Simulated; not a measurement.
# Sensitivity of the G0W0 gap of VAg3O4 (C2/c)

A base run on VAg3O4 (C2/c), then changed inputs.

Program: an electronic-structure code. Level of theory: G0W0 on LDA, plane waves, PAW. Results are calculated unless marked as measured.

In doubt: the elements are of a kind flagged for part-filled d or f shells, though by formal charges that shell is empty here, so the flag may not apply.

### 1. Starting point

The structure is monoclinic, space group C2/c (No. 15). Conventional cell: a = 10.177 Å, b = 4.979 Å, c = 10.215 Å, α = 90.00°, β = 115.69°, γ = 90.00°. Nearest to V lie 4 O at 1.71 to 1.74 Å. Nearest to Ag lie 4 O at 2.17 to 2.51 Å. Nearest to Ag lie 4 O at 2.36 to 2.38 Å. O has 1 V at 1.74 Å and 3 Ag at 2.17 to 2.45 Å nearest. Nearest to O lie 1 V at 1.71 Å and 3 Ag at 2.20 to 2.51 Å. Farther neighbours and most contacts between anions are not listed.

The cell and positions come from the Crystallography Open Database and are kept as given unless a step says otherwise. The default PAW set here is soft_2. Its files were made with PBE.

### 2. The base run: 2×2×2 mesh, 452 empty bands, screening to 90 eV

Now the one-shot GW correction: screening in the RPA, then the self-energy of the levels asked for.

Contents of input.yaml:

```yaml
crystal:
  lattice:
    - [5.08835, -2.48935, 0.0]
    - [5.08835, 2.48935, 0.0]
    - [-4.4278563185, 0.0, 9.2053392351]
  atoms:
    - { symbol: V, position: [0.53616, 0.46384, 0.25] }
    - { symbol: V, position: [0.46384, 0.53616, 0.75] }
    - { symbol: Ag, position: [0.21932, 0.30098, 0.40231] }
    - { symbol: Ag, position: [0.69902, 0.78068, 0.09769] }
    - { symbol: Ag, position: [0.78068, 0.69902, 0.59769] }
    - { symbol: Ag, position: [0.30098, 0.21932, 0.90231] }
    - { symbol: Ag, position: [0.0, 0.0, 0.0] }
    - { symbol: Ag, position: [0.0, 0.0, 0.5] }
    - { symbol: O, position: [0.85462, 0.38242, 0.21073] }
    - { symbol: O, position: [0.61758, 0.14538, 0.28927] }
    - { symbol: O, position: [0.14538, 0.61758, 0.78927] }
    - { symbol: O, position: [0.38242, 0.85462, 0.71073] }
    - { symbol: O, position: [0.24073, 0.57213, 0.1027] }
    - { symbol: O, position: [0.42787, 0.75927, 0.3973] }
    - { symbol: O, position: [0.75927, 0.42787, 0.8973] }
    - { symbol: O, position: [0.57213, 0.24073, 0.6027] }
kpoints:
  mp_grid: { grid: [2, 2, 2] }
hamiltonian:
  xc: lda
scf:
  occupations: { method: fixed }
gw:
  n_empty_bands: 452
  ecut_chi: 90
  qp_bands: [v4, c4]
  qp_kpoints: band_edges
  screening: { model: contour_deformation }
```

Run with:

```bash
$ dft run input.yaml --threads 24 --pin off --max-ram 82944MiB --backend cuda --events-out ev --progress --plain --runs-dir out --devices 1 --max-vram 78GiB
```

Numbers of over 12 decimals in the logs are rounded to 6 here.

The program printed:

```text
GPUs: using 1 of 1 available (devices: 1).
Engine: dft, aarch64-unknown-linux-gnu
Pseudopotentials: kind: paw
Pseudopotential: V, paw, valence charge 13, recommended cutoff 420 eV (normal), V.paw
Pseudopotential: Ag, paw, valence charge 19, recommended cutoff 420 eV (normal), Ag.paw
Pseudopotential: O, paw, valence charge 6, recommended cutoff 420 eV (normal), O.paw
Functional definition: SPW92
  exchange = slater_x
  correlation = pw_c
[...]
Crystal: 16 atoms, lattice volume = 233.202 Å³
Basis set: ecut = 420 eV, 4553 PW (Γ)
Bands: 113, of which v1, the nominal top of the filled ones, is band 94 counted from 1 (93 counted from 0)
Symmetry: 4 space group operations
Space group: C2/c (ITA 15), of the structure as read, at distance tolerance 6.2e-5 Å
k-points: 6 of 8
Non-local potential: V, projectors of the file, l = 0: 3, l = 1: 2, l = 2: 3, l = 3: 1
Non-local potential: Ag, projectors of the file, l = 0: 3, l = 1: 2, l = 2: 2, l = 3: 1
Non-local potential: O, projectors of the file, l = 0: 2, l = 1: 2, l = 2: 1
PAW form: soft (Blöchl's): semilocal exchange-correlation on the pseudo side does not see the compensation charge
PAW frozen core: V, regenerated for the run's functional, and the local potential with it (the file was generated under x = pbe(κ = 0.804, μ = 0.219515), c = pbe(β = 0.066725))
PAW frozen core: Ag, regenerated for the run's functional, and the local potential with it (the file was generated under x = pbe(κ = 0.804, μ = 0.219515), c = pbe(β = 0.066725))
PAW frozen core: O, regenerated for the run's functional, and the local potential with it (the file was generated under x = pbe(κ = 0.804, μ = 0.219515), c = pbe(β = 0.066725))
PAW one-centre angular grid: V, 590 points (default); XC on 64 Gauss nodes
PAW one-centre angular grid: Ag, 590 points (default); XC on 64 Gauss nodes
PAW one-centre angular grid: O, 110 points (default); XC on 64 Gauss nodes
Initial density: superposition of atomic densities (neutral atoms: chi_scale 0, normalization atom), corrected by the library's trained network
Initial wavefunctions: pseudopotential atomic-orbital guess
[...]
Functional: x = slater, c = lda
SCF iter   1: F=—  HF=-54908.440216 eV  |F-HF|=—  |Δ(HF+E_count)|=         —  Δρ=1.82e-2  dr2=7.18e-1  ethr=1.77e-3  ⟨swp⟩=4.3  Hψ=2044  notcnv=0  defer=80
preconditioner: auto → Resta (q_TF=auto, 2.632 Å⁻¹)  ε∞=10.4  [insulator: Δε(μ)=0.885 eV  Ē_g=8.827 eV  n_scr=72 (ndim 8)  ℏωp=27.1 eV  f_vac=0.078  ε∞_Penn≈10.4]
SCF iter   2: F=—  HF=-54908.309212 eV  |F-HF|=—  |Δ(HF+E_count)|=   1.31e-1  Δρ=1.09e-2  dr2=2.99e-1  ethr=3.82e-4  ⟨swp⟩=2.2  Hψ=1074  notcnv=0  defer=97
SCF iter   3: F=—  HF=-54908.277247 eV  |F-HF|=—  |Δ(HF+E_count)|=   3.20e-2  Δρ=4.81e-3  dr2=5.79e-2  ethr=1.59e-4  ⟨swp⟩=2.2  Hψ=1037  notcnv=0  defer=91
[...]
SCF iter   6: F=—  HF=-54908.266200 eV  |F-HF|=—  |Δ(HF+E_count)|=   2.07e-4  Δρ=2.56e-4  dr2=1.80e-4  ethr=7.58e-7  ⟨swp⟩=2.0  Hψ=958  notcnv=0  defer=97
[...]
SCF iter   8: F=—  HF=-54908.266203 eV  |F-HF|=—  |Δ(HF+E_count)|=   7.21e-7  Δρ=4.00e-5  dr2=4.86e-6  ethr=9.63e-9  ⟨swp⟩=2.5  Hψ=1007  notcnv=0  defer=75
SCF iter   9: F=—  HF=-54908.266203 eV  |F-HF|=—  |Δ(HF+E_count)|=   1.64e-7  Δρ=7.96e-6  dr2=2.47e-7  ethr=2.58e-9  ⟨swp⟩=2.0  Hψ=913  notcnv=0  defer=75
SCF iter  10: F=-54908.266203 eV  HF=-54908.266203 eV  |F-HF|=4.58e-8  |Δ(HF+E_count)|=   4.64e-9  Δρ=4.95e-6  dr2=7.12e-8  ethr=5.32e-11  ⟨swp⟩=8.8  Hψ=1993  notcnv=0
SCF 1 converged in 10 iterations: F = -54908.266203 eV  dr2 = 7.12e-8
[...]
NSCF: frozen V_eff on 6 k-points
[...]
SCF converged after 10 iterations
[...]
--- G₀W₀: contour deformation, 7 samples at zero and on the imaginary axis and 1 off it, 8 q-points, 452 empty bands' worth ---
  eigenvalues of the whole cell's RPA ε∞ on this k-mesh (on a slab, of 1 + 4πα/V) = 6.4280, 6.5976, 7.3448; static W/v taken at q = 0 is 0.152669
  gw.qp_kpoints: band_edges: 6 of 6 stored k-points solved, in 1 pass; an edge of the gap read off the rows below is read off those points alone
  `?` marks the rows in doubt; gw_qp.tsv's column doubts and the gw_qp event give each row's grounds
    ik  band        ε_KS         Σx   Σc(E_QP)       V_xc       Z   E_QP_lin       E_QP  E_QP is
     0    91      8.6524   -32.2175     4.8559   -27.1588  0.7018     8.4475     8.4496  root
     0    92      8.7597   -32.3344     5.0267   -27.1025  0.7003     8.5528     8.5545  root
     0    93      8.8185   -31.9945     4.6146   -27.2601  0.7017     8.6981     8.6986  root
     0    94      8.9261   -30.2912     4.3562   -25.8193  0.7077     8.8100     8.8104  root
     0    95     10.3117   -18.2218    -2.3113   -21.2369  0.7470    11.0247    11.0153  root
     0    96     11.3500   -16.7476    -6.0977   -24.2620  0.6853    12.8594    12.7667  root ?
     0    97     11.5060   -15.6217    -5.8130   -22.7362  0.6948    12.8954    12.8074  root
     0    98     11.5680   -15.2527    -4.5494   -20.8869  0.7342    12.6911    12.6528  root
     1    91      8.5832   -31.9768     4.7229   -27.1017  0.6972     8.4300     8.4310  root
[...]
1    97     11.4748   -16.8890    -6.2687   -24.5977  0.6769    13.0182    12.9148  root ?
     1    98     11.4748   -16.8890    -6.2687   -24.5977  0.6769    13.0182    12.9148  root ?
[...]
2    96     11.4734   -16.5007    -6.1823   -24.1061  0.6819    12.9972    12.8964  root ?
[...]
3    96     11.6164   -16.9071    -6.0152   -24.3025  0.6796    13.0989    12.9966  root ?
[...]
3    98     11.6863   -17.1111    -6.2341   -24.7895  0.6736    13.2391    13.1306  root ?
[...]
4    98     11.4991   -16.4776    -6.3856   -24.3086  0.6781    13.0484    12.9445  root ?
[...]
5    95     10.9863   -14.4321    -5.3486   -20.9960  0.7183    12.2598    12.2017  root
     5    96     10.9863   -14.4321    -5.3486   -20.9960  0.7183    12.2598    12.2017  root
     5    97     11.1740   -14.9405    -3.8871   -19.7806  0.7360    12.1561    12.1270  root
     5    98     11.1740   -14.9405    -3.8871   -19.7806  0.7360    12.1561    12.1270  root
```

Wall time 5 s (1 × NVIDIA GB200 (shared by 2 runs) with 24 threads of Arm Neoverse V2, shared host); peak memory 1.8 GiB.

Numbers from this step:

| Property | Result |
| --- | --- |
| bands summed | 546 |
| RPA ε∞ on this mesh (eigenvalues) | 6.428, 6.598, 7.345 |
| plane waves in the screening matrix | 451 |
| q-points in the mesh | 8 |
| G0W0 gap on the mesh | 1.722 eV |
| k of the valence top | 0, -0.5, -0.5 |
| k of the conduction bottom | 0, 0, 0 |
| starting gap on the mesh | 0.9572 eV |
| Z at the valence top | 0.7138 |
| Z at the conduction bottom | 0.7470 |
| least direct G0W0 gap on the computed points | 2.205 eV |

The gap on the mesh goes from 0.96 eV to 1.72 eV, a correction of +0.77 eV. Between the two edge states, bare exchange in place of the xc potential would open the gap by 7.32 eV, and correlation takes back 6.55 eV.

### 3. Variant: static remainder

This step: G0W0 on LDA, plane waves, norm-conserving pseudopotentials.

Changes to input.yaml since step 2:

```diff
@@ -26,2 +26,3 @@
   xc: lda
+  pseudopotentials: { kind: nc }
 scf:
@@ -29,4 +30,4 @@
 gw:
-  n_empty_bands: 452
-  ecut_chi: 90
+  n_empty_bands: 246
+  ecut_chi: 100
   qp_bands: [v4, c4]
@@ -34 +35,2 @@
   screening: { model: contour_deformation }
+  static_remainder: true
```

The program printed:

```text
Warning: gw takes pair_densities: pseudo, which can misplace gaps by tens of per cent, since gw.static_remainder lacks the terms of the atoms
GPUs: using 1 of 1 available (devices: 1).
[...]
Crystal: 16 atoms, lattice volume = 233.202 Å³
Basis set: ecut = 1170.089609 eV, 21195 PW (Γ)
Bands: 113, of which v1, the nominal top of the filled ones, is band 94 counted from 1 (93 counted from 0)
[... 1 set-up line as in the run before ...]
[...]
k-points: 6 of 8
[...]
SCF iter   1: F=—  HF=-32914.436234 eV  |F-HF|=—  |Δ(HF+E_count)|=         —  Δρ=7.60e-2  dr2=1.00e1  ethr=3.10e-3  ⟨swp⟩=5.0  Hψ=2636  notcnv=0  defer=85
[...]
SCF iter   6: F=—  HF=-32911.563251 eV  |F-HF|=—  |Δ(HF+E_count)|=   8.94e-4  Δρ=1.09e-3  dr2=2.48e-3  ethr=8.52e-6  ⟨swp⟩=2.8  Hψ=1245  notcnv=0  defer=102
[...]
SCF iter  10: F=—  HF=-32911.562917 eV  |F-HF|=—  |Δ(HF+E_count)|=   7.37e-7  Δρ=2.72e-5  dr2=2.17e-6  ethr=5.92e-9  ⟨swp⟩=2.5  Hψ=1135  notcnv=0  defer=98
[...]
SCF iter  12: F=-32911.562917 eV  HF=-32911.562917 eV  |F-HF|=5.94e-8  |Δ(HF+E_count)|=   4.13e-8  Δρ=5.25e-6  dr2=8.55e-8  ethr=5.32e-11  ⟨swp⟩=12.7  Hψ=3127  notcnv=0
SCF 1 converged in 12 iterations: F = -32911.562917 eV  dr2 = 8.55e-8
[...]
NSCF: frozen V_eff on 6 k-points
[...]
G₀W₀ screening: q 1/6
[... further progress lines ...]
[...]
SCF converged after 12 iterations
Free energy (F): -32911.562917 eV
[...]
Internal energy: -32911.562917 eV  (E = F + TS)
E sigma→0 (E₀):  -32911.562917 eV
Fermi energy:    9.403706 eV
[...]
static-remainder magnitude (band-truncation diagnostic): 1.5895 eV
[...]
0    91      8.7038   -28.9431     4.6995   -23.4744  0.7021     7.9116     7.9345  root
     0    92      8.8133   -29.0950     4.8729   -23.4463  0.7004     8.0082     8.0375  root
     0    93      8.8707   -28.7205     4.4641   -23.5573  0.7016     8.1499     8.1716  root
     0    94      8.9791   -27.4294     4.2041   -22.5484  0.7078     8.2820     8.3023  root
     0    95     10.3664   -15.8951    -2.4567   -18.6170  0.7463    10.6326    10.6316  root
     0    96     11.4159   -14.9543    -6.1007   -21.7805  0.6863    12.1618    12.1415  root
     0    97     11.5735   -13.9545    -5.8278   -20.4536  0.6957    12.2616    12.2448  root
     0    98     11.6279   -13.3322    -4.6230   -18.5461  0.7337    12.2301    12.2188  root
[...]
5    95     11.0503   -12.7795    -5.3579   -18.8032  0.7196    11.7301    11.7161  root
     5    96     11.0503   -12.7795    -5.3579   -18.8032  0.7196    11.7301    11.7161  root
     5    97     11.2290   -13.2159    -3.9930   -17.7231  0.7355    11.7517    11.7433  root
     5    98     11.2290   -13.2159    -3.9930   -17.7231  0.7355    11.7517    11.7433  root
```

Run time: 4.7 s. Hardware: 1 × NVIDIA GB200 (shared by 2 runs) with 24 threads; peak memory 2.4 GiB.

Against the base:

| setting | base | variant |
| --- | --- | --- |
| files | default PAW | norm-conserving |
| empty bands | 452 | 246 |
| screening cutoff (eV) | 90 | 100 |
| static remainder | - | true |

```csv
quantity,variant,base
starting gap on the mesh,0.963,0.957
G0W0 gap on the mesh,1.898,1.722
least direct G0W0 gap on the computed points,2.329,2.205
Z at the valence top,0.714,0.714
Z at the conduction bottom,0.746,0.747
```

### 4. Variant: plasmon pole at a typed frequency

This step: G0W0 on LDA, plane waves, PAW.

Changes to input.yaml since step 3:

```diff
@@ -26,3 +26,2 @@
   xc: lda
-  pseudopotentials: { kind: nc }
 scf:
@@ -30,3 +29,3 @@
 gw:
-  n_empty_bands: 246
+  n_empty_bands: 529
   ecut_chi: 100
@@ -34,3 +33,3 @@
   qp_kpoints: band_edges
-  screening: { model: contour_deformation }
-  static_remainder: true
+  screening: { model: godby_needs }
+  plasmon_pole_fit_frequency: 10
```

The program printed:

```text
GPUs: using 1 of 1 available (devices: 1).
[...]
Crystal: 16 atoms, lattice volume = 233.202 Å³
Basis set: ecut = 420 eV, 4553 PW (Γ)
Bands: 113, of which v1, the nominal top of the filled ones, is band 94 counted from 1 (93 counted from 0)
[... 1 set-up line as in the run before ...]
[...]
k-points: 6 of 8
[...]
SCF iter   1: F=—  HF=-54908.440216 eV  |F-HF|=—  |Δ(HF+E_count)|=         —  Δρ=1.82e-2  dr2=7.18e-1  ethr=1.77e-3  ⟨swp⟩=4.3  Hψ=2044  notcnv=0  defer=80
[...]
SCF iter   6: F=—  HF=-54908.266200 eV  |F-HF|=—  |Δ(HF+E_count)|=   2.07e-4  Δρ=2.56e-4  dr2=1.80e-4  ethr=7.58e-7  ⟨swp⟩=2.0  Hψ=958  notcnv=0  defer=97
[...]
SCF iter   8: F=—  HF=-54908.266203 eV  |F-HF|=—  |Δ(HF+E_count)|=   7.21e-7  Δρ=4.00e-5  dr2=4.86e-6  ethr=9.63e-9  ⟨swp⟩=2.5  Hψ=1007  notcnv=0  defer=75
[...]
SCF iter  10: F=-54908.266203 eV  HF=-54908.266203 eV  |F-HF|=4.58e-8  |Δ(HF+E_count)|=   4.64e-9  Δρ=4.95e-6  dr2=7.12e-8  ethr=5.32e-11  ⟨swp⟩=8.8  Hψ=1993  notcnv=0
SCF 1 converged in 10 iterations: F = -54908.266203 eV  dr2 = 7.12e-8
[...]
SCF converged after 10 iterations
[...]
--- G₀W₀: ω_p = 10.0000 eV, 8 q-points, 529 empty bands' worth ---
[...]
GN-PPA: 1066802/2259041 pairs with Re ω̃² < 0 across q-mesh
  bands read: the sum over 623 bands ends inside a degenerate multiplet in 2 slots, whose members it reads at an even weight; the widest, k=1: bands 623 to 624 (counted from 1) at 1/2 each
[...]
0    91      8.6524   -32.2175     4.9748   -27.1588  0.7262     8.5684     8.5685  root
     0    92      8.7597   -32.3344     5.1340   -27.1025  0.7256     8.6617     8.6618  root
     0    93      8.8185   -31.9945     4.7259   -27.2601  0.7248     8.8099     8.8099  root
     0    94      8.9261   -30.2912     4.4683   -25.8193  0.7283     8.9225     8.9225  root
     0    95     10.3117   -18.2218    -2.1806   -21.2369  0.7520    11.1499    11.1461  root
     0    96     11.3500   -16.7476    -5.9574   -24.2620  0.7088    12.9337    12.9071  root
     0    97     11.5060   -15.6217    -5.6711   -22.7362  0.7179    12.9723    12.9493  root
     0    98     11.5680   -15.2527    -4.4134   -20.8869  0.7447    12.8031    12.7889  root
[...]
5    95     10.9863   -14.4321    -5.2288   -20.9960  0.7324    12.3392    12.3214  root
     5    96     10.9863   -14.4321    -5.2288   -20.9960  0.7324    12.3392    12.3214  root
     5    97     11.1740   -14.9405    -3.7600   -19.7806  0.7472    12.2629    12.2541  root
     5    98     11.1740   -14.9405    -3.7600   -19.7806  0.7472    12.2629    12.2541  root
```

Run time: 6 s. Hardware: 1 × NVIDIA GB200 (shared by 2 runs) with 24 threads; peak memory 2.1 GiB.

The G0W0 gap on the mesh is 1.738 eV.

Against the base:

```
                   setting                 base       variant
               empty bands                  452           529
     screening cutoff (eV)                   90           100
           frequency model  contour deformation  plasmon pole
plasmon pole fit frequency                    -            10
```

| quantity | variant | base |
| --- | --- | --- |
| starting gap on the mesh | 0.957 | 0.957 |
| G0W0 gap on the mesh | 1.738 | 1.722 |
| least direct G0W0 gap on the computed points | 2.224 | 2.205 |
| Z at the valence top | 0.727 | 0.714 |
| Z at the conduction bottom | 0.752 | 0.747 |

### 5. Outcome

```
base                              : 1.72 eV, 5 s
static remainder                  : 1.90 eV, 4.7 s
plasmon pole at a typed frequency : 1.74 eV, 6 s
```

What this shows: Static remainder: the gap moves by +0.18 eV (the plane-wave cutoff goes from 420 to 1170.09 eV); such settings are too crude to quote. The variant differs from the base in files, empty bands, screening cutoff and static remainder together, so the change can't be laid to one of them. This option needs pseudo pair densities, which the log warns can misplace gaps. Plasmon pole at a typed frequency: the gap moves by +0.02 eV. The variant differs from the base in empty bands, screening cutoff, frequency model and plasmon pole fit frequency together, so the change can't be laid to one of them. All runs here use a coarse mesh and modest cutoffs; they test settings and are not final values. The 2×2×2 mesh is coarse for this cell (its supercell is 11 Å along the shortest edge). The RPA ε∞ on it, from the LDA start, is 6.43, 6.60 and 7.34; such meshes misread the long-range screening, most where the gap is narrow. The runs have no spin polarisation. For a closed low-spin shell that is the natural state; where a d or f shell is open it is a constraint, and the gap is then not the crystal's own. A d shell, filled or nearly so, lies near the gap. One-shot GW converges very slowly in bands there, not always from below, and on a semilocal start the gap tends to come out low; starts rich in exact exchange can overshoot instead. With d states at the gap, one-shot GW leans hard on its start. The many-body steps are scalar-relativistic: spin-orbit coupling is not in them.

[Paths, hosts, dates, memory and timing lines, banners, echoed tables and standing remarks are left out of the program output.]

[Logs are printed without paths, hosts, clocks, repeated set-up lines and the standing remarks that a program may print on its own settings, such as how far it seeks lower states.]

[Runs of the session that timed out or met a known fault of the program may be left out.]

[Cells called generated may have been cut or substituted from an entry of the Crystallography Open Database or the Materials Project.]

[Hosts, paths, dates, database ids (printed as entryN), source tags and the programs' standing remarks are cut or masked in the printed files.]
